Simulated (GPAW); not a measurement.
**HfSeS (P3m1): G0W0 with GPAW, start to end**

Aim: the G0W0 gap of HfSeS (P3m1) on LDA, step by step.

Main program and level: GPAW 26.7.0; LDA and many-body steps on it, plane waves.

## 1. The starting structure

It takes space group P3m1 (No. 156, trigonal). Conventional cell: a = 3.702 Å, b = 3.702 Å, c = 6.283 Å, α = 90.00°, β = 90.00°, γ = 120.00°. Nearest to Hf lie 3 S at 2.54 Å and 3 Se at 2.67 Å. Nearest to Se lie 3 Hf at 2.67 Å. Nearest to S lie 3 Hf at 2.54 Å. Farther neighbours and most contacts between anions are not listed.

As a file:

```cif
data_structure
_symmetry_space_group_name_H-M 'P 1'
_symmetry_Int_Tables_number 1
_cell_length_a 3.7020
_cell_length_b 3.7020
_cell_length_c 6.2832
_cell_angle_alpha 90.000
_cell_angle_beta 90.000
_cell_angle_gamma 120.000
_cell_volume 74.57
loop_
_atom_site_label
_atom_site_type_symbol
_atom_site_fract_x
_atom_site_fract_y
_atom_site_fract_z
_atom_site_occupancy
Hf1 Hf 0.66667 0.33333 0.98812 1
Se2 Se 0.00000 0.00000 0.24248 1
S3 S 0.33333 0.66667 0.76939 1
```

The cell and positions are those that the Materials Project relaxed with its own functionals (PBE, PBE+U or r2SCAN), kept fixed. Spin-orbit coupling is left out unless a step names it.

## 2. Ground state

This step: GPAW 26.7.0; DFT, LDA, plane waves, PAW.

The ground-state density comes first.

File run.py:

```python
import json
import numpy as np
from gpaw.mpi import world
from ase import Atoms
from gpaw import GPAW, PW, FermiDirac

atoms = Atoms(['Hf', 'Se', 'S'],
    cell=[[3.7020407655, 0.0000000000, 0.0000000000],
      [-1.8510203827, 3.2060613488, 0.0000000000],
      [0.0000000000, 0.0000000000, 6.2831612907]],
    scaled_positions=[[0.6666666667, 0.3333333333, 0.9881210900],
      [0.0000000000, 0.0000000000, 0.2424842600],
      [0.3333333333, 0.6666666667, 0.7693946500]],
    pbc=(True, True, True))
calc = GPAW(mode=PW(450),
    xc='LDA',
    kpts={'size': (6, 6, 4), 'gamma': True},
    occupations=FermiDirac(0.001),
    nbands=-7,
    convergence={'density': 1e-6, 'bands': -3},
    maxiter=100,
    txt='gs.txt')
atoms.calc = calc
res = {'energy': atoms.get_potential_energy()}
kpts = calc.get_ibz_k_points()
res['kpts'] = kpts
res['eigenvalues'] = [calc.get_eigenvalues(kpt=k) for k in range(len(kpts))]
res['n_electrons'] = calc.get_number_of_electrons()
calc.write('gs.gpw')

if world.rank == 0:
    with open('result.json', 'w') as f:
        json.dump(res, f, default=lambda x: x.tolist())
```

Command:

```sh
$ mpirun -n 4 gpaw python run.py
```

Numbers of over 12 decimals in the logs are rounded to 6 here.

The log of the run:

```text
__  _  _
 | _ |_)|_||  |
 |__||  | ||/\| - 26.7.0

Input parameters:
  mode=PW(ecut=450.000000),
  convergence={'density': 1e-06, 'bands': -3},
  kpts=MonkhorstPack(size=(6, 6, 4), gamma=True),
  maxiter=100,
  nbands=-7,
  occupations=Occupations(name='fermi-dirac', width=0.001, fixmagmom=False),
  xc=XC(name='LDA')
  [... matrices ...]
Diagonalizing LCAO Hamiltonian
Converting LCAO to pw mode

            Hf
        S

       Se

Atoms  # Å, Bohr magnetons
|   | symbol |         x |        y |        z |    initial magnetic moments |
| 0 |     Hf |  1.851020 | 1.068687 | 6.208524 | ( 0.0000,  0.0000,  0.0000) |
| 1 |     Se |  0.000000 | 0.000000 | 1.523568 | ( 0.0000,  0.0000,  0.0000) |
| 2 |      S | -0.000000 | 2.137374 | 4.834231 | ( 0.0000,  0.0000,  0.0000) |

Unit cell  # Å
| periodic |         x |        y |        z |  lengths |     angles |
|      yes |  3.702041 | 0.000000 | 0.000000 | 3.702041 |  90.000000 |
|      yes | -1.851020 | 3.206061 | 0.000000 | 3.702041 |  90.000000 |
|      yes |  0.000000 | 0.000000 | 6.283161 | 6.283161 | 120.000000 |

Number of symmetries: 6
Symmetry operations  # r_c * U_cc + t_c -> r_c
|   | kind |            matrix            |
| 0 |  σ   |  1, 1, 0,  0,-1, 0,  0, 0, 1 |
| 1 |  E   |  1, 0, 0,  0, 1, 0,  0, 0, 1 |
| 2 |  C3  |  0, 1, 0, -1,-1, 0,  0, 0, 1 |
| 3 |  σ   |  0,-1, 0, -1, 0, 0,  0, 0, 1 |
| 4 |  σ   | -1, 0, 0,  1, 1, 0,  0, 0, 1 |
| 5 |  C3  | -1,-1, 0,  1, 0, 0,  0, 0, 1 |

BZ-sampling:
  Number of BZ points: 144
  Number of IBZ points: 24

  Monkhorst-Pack size: [6, 6, 4]
  Monkhorst-Pack shift: [0.083333, 0.083333, 0.125]

K-points  # in reciprocal-cell coordinates
|     |                                coordinates |     weight |
|   0 | (  0.00000000,   0.00000000,   0.00000000) | 0.00694444 |
|   1 | (  0.00000000,   0.00000000,   0.25000000) | 0.01388889 |
|   2 | (  0.00000000,   0.00000000,   0.50000000) | 0.00694444 |
|   3 | (  0.16666667,   0.00000000,  -0.25000000) | 0.04166667 |
|   4 | (  0.16666667,   0.00000000,   0.00000000) | 0.04166667 |
|   5 | (  0.16666667,   0.00000000,   0.25000000) | 0.04166667 |
|   6 | (  0.16666667,   0.00000000,   0.50000000) | 0.04166667 |
|   7 | (  0.33333333,  -0.16666667,   0.00000000) | 0.04166667 |
|   8 | (  0.33333333,  -0.16666667,   0.25000000) | 0.08333333 |
|   9 | (  0.33333333,  -0.16666667,   0.50000000) | 0.04166667 |
| ... |                                            |            |
|  23 | (  0.50000000,   0.50000000,   0.50000000) | 0.02083333 |

Plane wave coefficients: 1641
Cutoff: 450.000000 eV

Spin-components: 1 (collinear spins)
Bands:           19
Projectors:      16
Spin-degeneracy: 2
Datatype:        complex128

  Storage: CPU
  Wave functions: 11_885_184 bytes (2_971_296 per core)
  Projectors: 17_515_008 bytes (4_378_752 per core)
  [... matrices ...]
Parallelization:
  kpt:    4
  domain: 1
  band:   1

Density:
  Valence electrons: 24.0
  Components: 1
  Grid points: [20 20 32]
  Charge: 0.0  # |e|

Potential:
  Grid points: [20 20 32]

species:
  Hf:
    name:    Hafnium
    Z:       72.0
    valence: 12
    core:    60
    charge:  0.0  # [|e|]
    compensation charges:
      type: gauss
      rc: 0.41  # [Å]
      lmax: 2
    cutoffs:
      filter: 2.36  # [Å]
      core: 4.02  # [Å]
    projectors
    | kind |    occ | energy [eV] | rcut [Å] |
    |   5s |  2.000 |     -66.988 |    1.397 |
    |   6s |  2.000 |      -5.250 |    1.397 |
    |   5p |  6.000 |     -35.740 |    1.307 |
    |   6p |  0.000 |      -1.470 |    1.307 |
    |   5d |  2.000 |      -2.880 |    1.334 |
    |    d |        |      24.331 |    1.334 |

    Using partial waves for Hf as LCAO basis

  Se:
    name:    Selenium
    Z:       34.0
    valence: 6
    core:    28
    charge:  0.0  # [|e|]
    compensation charges:
      type: gauss
      rc: 0.27  # [Å]
      lmax: 2
    cutoffs:
      filter: 1.77  # [Å]
      core: 2.67  # [Å]
    projectors
    | kind |    occ | energy [eV] | rcut [Å] |
    |   4s |  2.000 |     -17.472 |    0.847 |
    |   4p |  4.000 |      -6.656 |    1.005 |
    |    s |        |       9.739 |    0.847 |
    |    p |        |      20.555 |    1.005 |
    |    d |        |       0.000 |    0.847 |

    Using partial waves for Se as LCAO basis

  S:
    name:    Sulfur
    Z:       16.0
    valence: 6
    core:    10
    charge:  0.0  # [|e|]
    compensation charges:
      type: gauss
      rc: 0.24  # [Å]
      lmax: 2
    cutoffs:
      filter: 1.77  # [Å]
      core: 1.66  # [Å]
    projectors
    | kind |    occ | energy [eV] | rcut [Å] |
    |   3s |  2.000 |     -17.278 |    0.974 |
    |   3p |  4.000 |      -7.106 |    0.979 |
    |    s |        |       9.933 |    0.974 |
    |    p |        |      20.105 |    0.979 |
    |    d |        |       0.000 |    0.900 |

    Using partial waves for S as LCAO basis

Reference energy: -486483.086072  # eV

eigensolver:
  PPCG
  Converge bands: -3
  niter=2

density mixing:
  MSR1-Mixer
  Pratt-step length: 0.05
  Maximum mixing coefficient: 0.75
  Old densities: 10
  SVD Regularization: 0.005
  Good broyden scale: 1.0
  Trust region scale: 1.0
  Backstep threshold: 4.0
  History deletion threshold: 6.0
  Fourier metric: weight=20.0, sigma=0.015

occupation numbers:
  Fermi-Dirac:
    width: 0.0010  # eV

poisson solver:
  ecut: 3600.000000  # eV

xc functional:
  name: None

Initialization done in: 0.831 s

convergence criteria:
- Maximum integral of absolute [dens]ity change: 1e-06 electrons / valence electron
- Maximum [total energy] change in last 3 cyles: 0.0005 eV / valence electron
- Maximum integral of absolute [eigenst]ate change: 4e-08 eV^2 / valence electron
maximum number of iterations: 100

SCF iterations
|iter     |     time |      energy | eigst |  dens |
|iter:   1|  |  -22.159024 | +0.74 |       |
|iter:   2|  |  -21.998671 | -0.89 | -1.05 |
|iter:   3|  |  -21.463516 | -0.73 | -1.10 |
|iter:   4|  |  -21.453929 | -1.51 | -1.61 |
|iter:   5|  |  -21.452223c| -2.23 | -1.91 |
|iter:   6|  |  -21.449435c| -2.94 | -2.15 |
|iter:   7|  |  -21.449421c| -4.20 | -3.19 |
|iter:   8|  |  -21.449412c| -5.58 | -3.46 |
|iter:   9|  |  -21.449412c| -6.76 | -3.96 |
|iter:  10|  |  -21.449412c| -7.36 | -4.69 |
|iter:  11|  |  -21.449412c| -7.84c| -5.45 |
|iter:  12|  |  -21.449412c| -8.13c| -5.95 |
|iter:  13|  |  -21.449412c| -8.40c| -6.54c|

Converged in 13 steps
SCF loop duration: 2.383 s (0.183 s/step)
Energy contributions relative to reference atoms: (reference = -486483.086072)
  [... matrices ...]
Energy contributions:
  Kinetic:          18.259495
  Coulomb:         -20.724150
  Zero:             -0.421497
  External:          0.000000
  Xc:              -18.563260
  Entropy:          -0.000000
  Spinorbit:         0.000000
  ----------------------------
  Free energy:     -21.449412
  Extrapolated:    -21.449412

dipole moment: (-5.071711, -12.849458, 21.109425)  # |e|*Ang

Fermi level: 5.453
Eigenvalues  # (at kpt = [0.000, 0.000, 0.000])
| band index |      eig [eV] | occ [0-2] |
|          0 |       -57.355 |     2.000 |
|        ... |               |           |
|          4 |        -8.422 |     2.000 |
|          5 |        -6.956 |     2.000 |
|          6 |         0.054 |     2.000 |
|          7 |         1.964 |     2.000 |
|          8 |         1.964 |     2.000 |
|          9 |         4.584 |     2.000 |
|         10 |         4.917 |     2.000 |
|         11 |         4.917 |     2.000 |
|         12 |         6.387 |     0.000 |
|         13 |         6.387 |     0.000 |
|         14 |         6.944 |     0.000 |
|         15 |         9.315 |     0.000 |
|         16 |         9.996 |     0.000 |
|         17 |         9.996 |     0.000 |
|         18 |        10.273 |     0.000 |

Gap: 0.647 eV
Transition (v -> c):
  (s=0, k=0, n=11, [0.00, 0.00, 0.00]) -> (s=0, k=23, n=12, [0.50, 0.50, 0.50])
Direct/indirect transitions are different
Direct gap: 1.471 eV
Transition at: (s=0, k=0, n=11, [0.00, 0.00, 0.00])
# Writing to gs.gpw (mode='')
  [... matrices ...]
```

The job ended after 4.8 s (4 MPI ranks of Arm Neoverse V2, shared host; peak memory 0.67 GiB; 19 s of CPU time).

This step gave:

* total energy: -21.45 eV
* gap: 0.6467 eV
* k of the valence top: 0, 0, 0
* k of the conduction bottom: 0.5, 0.5, 0.5
* least direct gap: 1.471 eV

The gap is indirect, with the least direct gap 0.82 eV higher.

## 3. Empty states on the mesh, 3×3×2 mesh, 131 bands

The sums over transitions need many empty states on a uniform mesh; this step solves for them.

File run.py:

```python
import json
import numpy as np
from gpaw.mpi import world
from gpaw import GPAW

calc = GPAW('gs.gpw').fixed_density(kpts={'size': (3, 3, 2), 'gamma': True},
    parallel={'domain': 1, 'band': 1},
    txt='nscf.txt')
calc.diagonalize_full_hamiltonian(nbands=131)
calc.write('full.gpw', mode='all')
res = {}
kpts = calc.get_ibz_k_points()
res['kpts'] = kpts
res['eigenvalues'] = [calc.get_eigenvalues(kpt=k) for k in range(len(kpts))]
res['n_electrons'] = calc.get_number_of_electrons()

if world.rank == 0:
    with open('result.json', 'w') as f:
        json.dump(res, f, default=lambda x: x.tolist())
```

Command:

```sh
$ mpirun -n 4 gpaw python run.py
```

The log of the run:

```text
Diagonalizing LCAO Hamiltonian
Converting LCAO to pw mode
convergence criteria:
- Maximum integral of absolute [eigenst]ate change: 4e-08 eV^2 / valence electron
maximum number of iterations: 100

SCF iterations
|iter     |     time |      energy | eigst |  dens |
|iter:   1|  |             | +0.49 |       |
|iter:   2|  |             | -0.85 |       |
|iter:   3|  |             | -2.07 |       |
[...]
|iter:   9|  |             | -6.74 |       |
|iter:  10|  |             | -7.29 |       |
|iter:  11|  |             | -7.72c|       |
SCF steps: 11
  __  _  _
 | _ |_)|_||  |
 |__||  | ||/\| - 26.7.0

Input parameters:
  mode=PW(ecut=450.000000),
  convergence={'density': 1e-06, 'bands': -3},
  gpts=array([20, 20, 32]),
  kpts=MonkhorstPack(size=(3, 3, 2), gamma=True),
  maxiter=100,
  nbands=19,
  occupations=Occupations(name='fermi-dirac', width=0.001, fixmagmom=False),
  parallel={'domain': 1, 'band': 1},
  xc=XC(name='LDA')
Matrix size: 1629x1629
# Writing to full.gpw (mode='all')
  [... matrices ...]

timing:  # [seconds]
  Total: 7.017  # ━━━━━━━━━━━━━━━━━━━━━━━━━━━━━━━━━━━━━━━━━━━━━━━━━━━━━━━━━━━
```

It took 10 s on 4 MPI ranks; peak memory 1.3 GiB.

Numbers from this step:

```yaml
gap: 0.8242 eV
k_of_the_valence_top: 0, 0, 0
k_of_the_conduction_bottom: 0.3333, 0, 0.5
least_direct_gap: 1.471 eV
k_points_computed: 6
lowest_point_of_the_top_converged_band_above_the_valence_top: 70.4147 eV
```

On this mesh the gap is 0.824 eV. The earlier step found 0.647 eV, so this mesh misses an edge.

## 4. Screening and self-energy, 3×3×2 mesh, 121 bands, screening to 80 eV

Now the one-shot GW correction: screening in the RPA, then the self-energy of the levels asked for.

This step: G0W0 on LDA, plane waves, PAW.

File run.py:

```python
import json
import numpy as np
from gpaw.mpi import world
from gpaw.response.g0w0 import G0W0

gw = G0W0('full.gpw',
    filename='gw',
    kpts=[0, 3],
    bands=(10, 14),
    ecut=80,
    nbands=121,
    integrate_gamma='WS',
    ppa=True)
gw.calculate()
res = {mode: {k: v for k, v in r.items() if k != 'sigma_eskwn'}
       for mode, r in gw.all_results.items()}

if world.rank == 0:
    with open('result.json', 'w') as f:
        json.dump(res, f, default=lambda x: x.tolist())
```

Command:

```sh
$ mpirun -n 4 gpaw python run.py
```

The log of the run:

```text
Using integrator: PointIntegrator
FrequencyGridDescriptor(from 0.000+0.000j to 0.000+27.211j eV, 2 points)
Nonperiodic BCs:  [False False False]
Using integrator: PointIntegrator
FrequencyGridDescriptor(from 0.000+0.000j to 0.000+27.211j eV, 2 points)
Nonperiodic BCs:  [False False False]
  ___  _ _ _
 |   || | | |
 | | || | | |
 |__ ||_____|
 |___|

BZ k-points: Symmetries present (total): 6

  [... matrices ...]
18 k-points: 3 x 3 x 2 Monkhorst-Pack grid + [0.000000,0.000000,1/4]
6 k-points in the irreducible part of the Brillouin zone
       k-points in crystal coordinates                weights
   0:     0.00000000    0.00000000    0.00000000          1/18
   1:     0.00000000    0.00000000    0.50000000          1/18
   2:     0.33333333    0.00000000    0.00000000          6/18
   3:     0.33333333    0.00000000    0.50000000          6/18
   4:     0.33333333    0.33333333    0.00000000          2/18
   5:     0.33333333    0.33333333    0.50000000          2/18

Distributing spins, k-points and bands (1 x 2 x 4) over 4 processes
Number of blocks: 1

Quasi particle states:
k-points (IBZ indices): [0, 3]
Band range: (10, 14)
  [... matrices ...]
Computational parameters:
Plane wave cut-off: 80 eV
Number of bands: 121
Coulomb cutoff: None
Broadening: 0.1 eV

fxc modes: GW
Kernel: RPA
Using Godby-Needs plasmon-pole approximation:
  Fitting energy: i*E0, E0 = 1.000 Hartree
Summing all q:

Calculating screened Coulomb potential
No Coulomb truncation
FrequencyGridDescriptor(from 0.000+0.000j to 0.000+27.211j eV, 2 points)
Removing empty qpoint cache files...

Calculating chi0 body with:
    Ground state adapter containing:
    Number of spins: 1
    Number of kpoints: 18
    Number of irreducible kpoints: 6
    Number of completely occupied states: 12
    Number of partially occupied states: 12
    Occupied states memory: 2.34375 M / cpu

    Linear response parametrization:
    q_c: [0.0, 0.0, 0.0]
    Number of frequency points: 2
    Planewave cutoff: 80.0
    Number of bands: 121
    Number of planewaves: 135
    Broadening (eta): 1e-06
    comm.size: 4
    kncomm.size: 4
    blockcomm.size: 1

    Memory estimate of potentially large arrays:
        chi0_wGG: 0.556183 M / cpu
Integrating chi0 body.

Symmetries of q_c:
    Direct symmetries (Uq -> q): 6
    Indirect symmetries (TUq -> q): 6
In total 12 allowed symmetries.

  [... matrices ...]
6 groups of equivalent kpoints. 66.666667% reduction.

Integral kind: response function
Integrating chi0 head and wings.

Symmetries of q_c:
    Direct symmetries (Uq -> q): 6
    Indirect symmetries (TUq -> q): 6
In total 12 allowed symmetries.

  [... matrices ...]
6 groups of equivalent kpoints. 66.666667% reduction.

Integral kind: response function wings

Calculating chi0 body with:
    Ground state adapter containing:
    Number of spins: 1
    Number of kpoints: 18
    Number of irreducible kpoints: 6
    Number of completely occupied states: 12
    Number of partially occupied states: 12
    Occupied states memory: 2.34375 M / cpu

[... the further q-points ...]

Results:
f:      Occupation numbers
eps:     KS-eigenvalues [eV]
vxc:     KS vxc [eV]
exx:     Exact exchange [eV]
sigma:   Self-energies [eV]
dsigma:  Self-energy derivatives
Z:       Renormalization factors
qp:      QP-energies [eV]

k-point 0 (0): (0.000, 0.000, 0.000)                GW
band       f     eps     vxc     exx   sigma  dsigma       Z      qp
                                                                   GW
  10   1.000   4.917 -16.201 -18.284   1.919  -0.273   0.786   4.788
  11   1.000   4.917 -16.201 -18.284   1.919  -0.273   0.786   4.788
  12   0.000   6.387 -16.354 -10.569  -4.449  -0.265   0.791   7.444
  13   0.000   6.387 -16.354 -10.569  -4.449  -0.265   0.791   7.444

k-point 1 (3): (0.333, 0.000, 0.500)                GW
band       f     eps     vxc     exx   sigma  dsigma       Z      qp
                                                                   GW
  10   1.000   3.758 -15.114 -17.521   2.139  -0.282   0.780   3.550
  11   1.000   3.793 -15.575 -17.858   2.037  -0.276   0.784   3.600
  12   0.000   5.741 -14.832  -9.719  -4.027  -0.259   0.794   6.603
  13   0.000   7.972 -17.747 -11.422  -4.855  -0.280   0.781   9.120
```

The job ended after 9.2 s (4 MPI ranks; peak memory 1.2 GiB).

Numbers from this step:

```yaml
g0w0_gap_on_the_points_computed: 1.815 eV
least_direct_g0w0_gap_on_the_computed_points: 2.656 eV
z_at_the_valence_top: 0.7857
z_at_the_conduction_bottom: 0.7944
starting_gap_on_the_mesh: 0.8242 eV
k_of_the_valence_top: 0, 0, 0
k_of_the_conduction_bottom: 0.3333, 0, 0.5
```

The gap on the mesh goes from 0.82 eV to 1.82 eV, a correction of +0.99 eV. The start differs from the 0.65 eV found before because the two sample other k points.

Limits: finite bands, cutoff and mesh; no spin-orbit coupling; coarse k mesh. v1 is the top filled band, c1 the lowest empty one. The levels before and after the correction (eV, zero at the valence-band top of each column):

|  | conduction bottom | valence top |
| --- | --- | --- |
| Kohn-Sham | 0.82 | 0.00 |
| G0W0 | 1.82 | 0.00 |

```csv
,level,energy (eV)
Kohn-Sham,Γ v2-v1,0.000
Kohn-Sham,Γ c1-c2,1.471
Kohn-Sham,(0.333 0 0.5) v2,-1.159
Kohn-Sham,(0.333 0 0.5) v1,-1.124
Kohn-Sham,(0.333 0 0.5) c1,0.824
Kohn-Sham,(0.333 0 0.5) c2,3.055
G0W0,Γ v2-v1,0.000
G0W0,Γ c1-c2,2.656
G0W0,(0.333 0 0.5) v2,-1.238
G0W0,(0.333 0 0.5) v1,-1.188
G0W0,(0.333 0 0.5) c1,1.815
G0W0,(0.333 0 0.5) c2,4.332
```

## 5. Where the time went

Times are wall times on 4 MPI ranks of Arm Neoverse V2, shared host, good to a factor of about two.

```csv
step,time,share,memory (GiB)
ground state,4.8 s,20 %,0.67
empty states on the mesh,10 s,42 %,1.3
screening and self-energy,9.2 s,38 %,1.2
```

## 6. Summary of results

```json
{"LDA gap": "0.65 eV, indirect", "G0W0 gap on the mesh": "1.82 eV", "G0W0 gap over the zone (rigid shift)": "1.64 eV", "GW settings": "3×3×2 mesh, 121 bands, screening to 80 eV, Godby-Needs plasmon pole", "known limits": "not at the basis limit; no spin-orbit coupling; coarse k mesh"}
```

**Reading.** G0W0 moves the gap on the mesh from 0.82 eV to 1.82 eV (+0.99 eV), with Z of 0.79 and 0.79 at the edges. The mesh misses the band edges by 0.18 eV in all; a rigid shift gives 1.64 eV for the zone. Only 2 of the mesh's irreducible points were corrected, so a valley elsewhere could overtake. Bands and cutoff are finite, so the gap is not at the basis limit. The miss can reach some tenths of an eV and take either sign; the mesh is an error of its own. These stock PAW sets were not made for GW; the filled d or f shell of Hf and Se lies in the frozen core, which bears on start and correction. In the G0W0 run levels were corrected at 2 k points alone, so a gap called «on the mesh» is the least over those, and an edge elsewhere would be missed. A denser mesh or path gives a starting gap of 0.65 eV: the GW mesh misses a band edge, so its gaps are not the fundamental one. The 3×3×2 mesh is coarse for this cell, which bears on the long-range parts of exchange and screening. The many-body steps are scalar-relativistic: spin-orbit coupling is not in them.

[Paths, hosts, dates, memory and timing lines, banners, echoed tables and standing remarks are left out of the program output.]

[Logs are printed without paths, hosts, clocks, repeated set-up lines and the standing remarks that a program may print on its own settings, such as how far it seeks lower states.]

[Runs of the session that timed out or met a known fault of the program may be left out.]

[Hosts, paths, dates, database ids (printed as entryN), source tags and the programs' standing remarks are cut or masked in the printed files.]
